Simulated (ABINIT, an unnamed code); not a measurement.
An input for ABINIT 10.8.3.22 (patched build) (BP (F-43m)):

```
acell 3*1.0 Angstrom
rprim 
  0.000000000000 2.269000000000 2.269000000000
  2.269000000000 0.000000000000 2.269000000000
  2.269000000000 2.269000000000 0.000000000000
ntypat 2
znucl 5 15
natom 2
typat 1 2
xred 
  0.000000000000 0.000000000000 0.000000000000
  0.250000000000 0.250000000000 0.250000000000
pp_dirpath "pseudos"
pseudos "B.upf, P.upf"
ecut 34
ngkpt 6 6 6
nshiftk 1
shiftk 0.11 0.21 0.31
kptopt 3
chksymbreak 0
istwfk *1
occopt 1
irdwfk 1
optdriver 99
bs_calctype 1
mbpt_sciss 0.587 eV
bs_loband 2
nband 7
bs_exchange_term 1
bs_coulomb_term 21
bs_coupling 0
bs_algorithm 2
bs_freq_mesh 0 10 0.1 eV
zcut 0.15 eV
ecuteps 3
ecutwfn 17
inclvkb 2
mdf_epsinf 9.15
irdden 1
bs_haydock_niter 300
bs_haydock_tol -0.02 0
indata_prefix "in"
outdata_prefix "out"
tmpdata_prefix "tmp"
```

```sh
abinit run.abi > log
```

Estimate wall time and host memory on 1 MPI rank of Arm Neoverse V2, shared host.

It took 61 s; on shared hardware allow 31 s to 2 min. Peak host memory was 0.25 GiB.

The kernel grows as the square of the matrix size, and full diagonalisation as its cube.

[Paths, hosts, dates, memory and timing lines, banners, echoed tables and standing remarks are left out of the program output.]

[Logs are printed without paths, hosts, clocks, repeated set-up lines and the standing remarks that a program may print on its own settings, such as how far it seeks lower states.]

[Runs of the session that timed out or met a known fault of the program may be left out.]

[Hosts, paths, dates, database ids (printed as entryN), source tags and the programs' standing remarks are cut or masked in the printed files.]

[G0W0 gaps are taken among the corrected bands and points alone; a level outside them can change the order at an edge.]

[Where the unnamed code stands beside ABINIT at settings called matched, ABINIT's density can come from a denser mesh and the files from another edition; pairs whose starting gaps differed by over 0.03 eV were left out, so agreement reads better than it is.]
